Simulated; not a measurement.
## AlP: electronic free energy of the static lattice less the lowest against volume, fitted and tested on a withheld row

The database entry behind the starting cell differs from later determinations by our own check (0.1 to 0.3 % short, probably kX units), so it need not match the best structure at ambient conditions.

System: AlP, 1 Al and 1 P in the cell, space group F-43m. From the study “AlP: band edges against volume”.

Method: DFT LDA, scalar-relativistic, plane waves, PAW. Settings shared by all rows: cutoff 420 eV, 8×8×8 k-mesh, Gaussian occupations, smearing width 0.02 eV. A parabola through the 4 points from -5.3 to 5.3 GPa with the conduction minimum at X gives a gap of 1.42 eV and a slope of -22 meV/GPa at zero pressure. Semilocal functionals usually give gaps that are too small, and light masses that are too light along with them. Without spin–orbit coupling the valence top is threefold; the coupling would split off one band and change the heavy-hole masses.

Each row is one run; the cell is scaled evenly and the fractional positions agree within 0.0002.

The table, with one value held back (times on 4 threads of Arm Neoverse V2, shared host):

```tsv
volume (Å³/atom)	electronic free energy of the static lattice less the lowest (meV/atom)	time
17.209	?	0.34 s
18.221	55.0	0.37 s
19.031	15.6	0.37 s
19.639	2.1	0.38 s
20.246	0.0	0.46 s
20.853	7.8	0.39 s
21.461	24.1	0.38 s
```

Q: What electronic free energy of the static lattice less the lowest should the row at volume = 17.209 Å³/atom hold? Fit a suitable law to the other rows.

**Law.** Energy against volume follows the Birch–Murnaghan form, which is a polynomial in the Eulerian strain: third order, a cubic in t = (V/19.639)^(−2/3) − 1. In symbols, E = c0 + c1 t + c2 t² + c3 t³, with electronic free energy of the static lattice less the lowest in meV/atom.

**Fit.** Least squares on 6 rows gives c0 = 2.0608, c1 = 363.784, c2 = 13042.4 and c3 = 491.398.

```tsv
volume (Å³/atom)	t	computed	fit	computed − fit
18.221	0.051231	55.0	54.99	0.01
19.031	0.021187	15.6	15.63	-0.03
19.639	0	2.1	2.06	0.04
20.246	-0.020089	0.0	0.01	-0.01
20.853	-0.039198	7.8	7.81	-0.01
21.461	-0.057431	24.1	24.09	0.01
```

The slope vanishes at t = -0.01396, so the minimum lies at V = 19.639 × (1 + t)^(−3/2) = 20.06 Å³/atom. There B = V d²E/dV² = (4/9)(1 + t)² (d²E/dt²) / V = 89.9 GPa.

**Prediction.** At volume = 17.209 Å³/atom, t = 0.09205, so the law predicts 146.44 meV/atom. The computed value is 146.5 meV/atom, within one unit of its last digit of the prediction. The row lies beyond the fitted rows, so this is an extrapolation. The miss is of the size of the rounding of the printed values.

[Launcher and loader lines and one remark on files are left out of these logs.]

[Logs are printed without paths, hosts, clocks, repeated set-up lines and the standing remarks that a program may print on its own settings, such as how far it seeks lower states.]

[Hosts, paths, dates, database ids (printed as entryN), source tags and the programs' standing remarks are cut or masked in the printed files.]
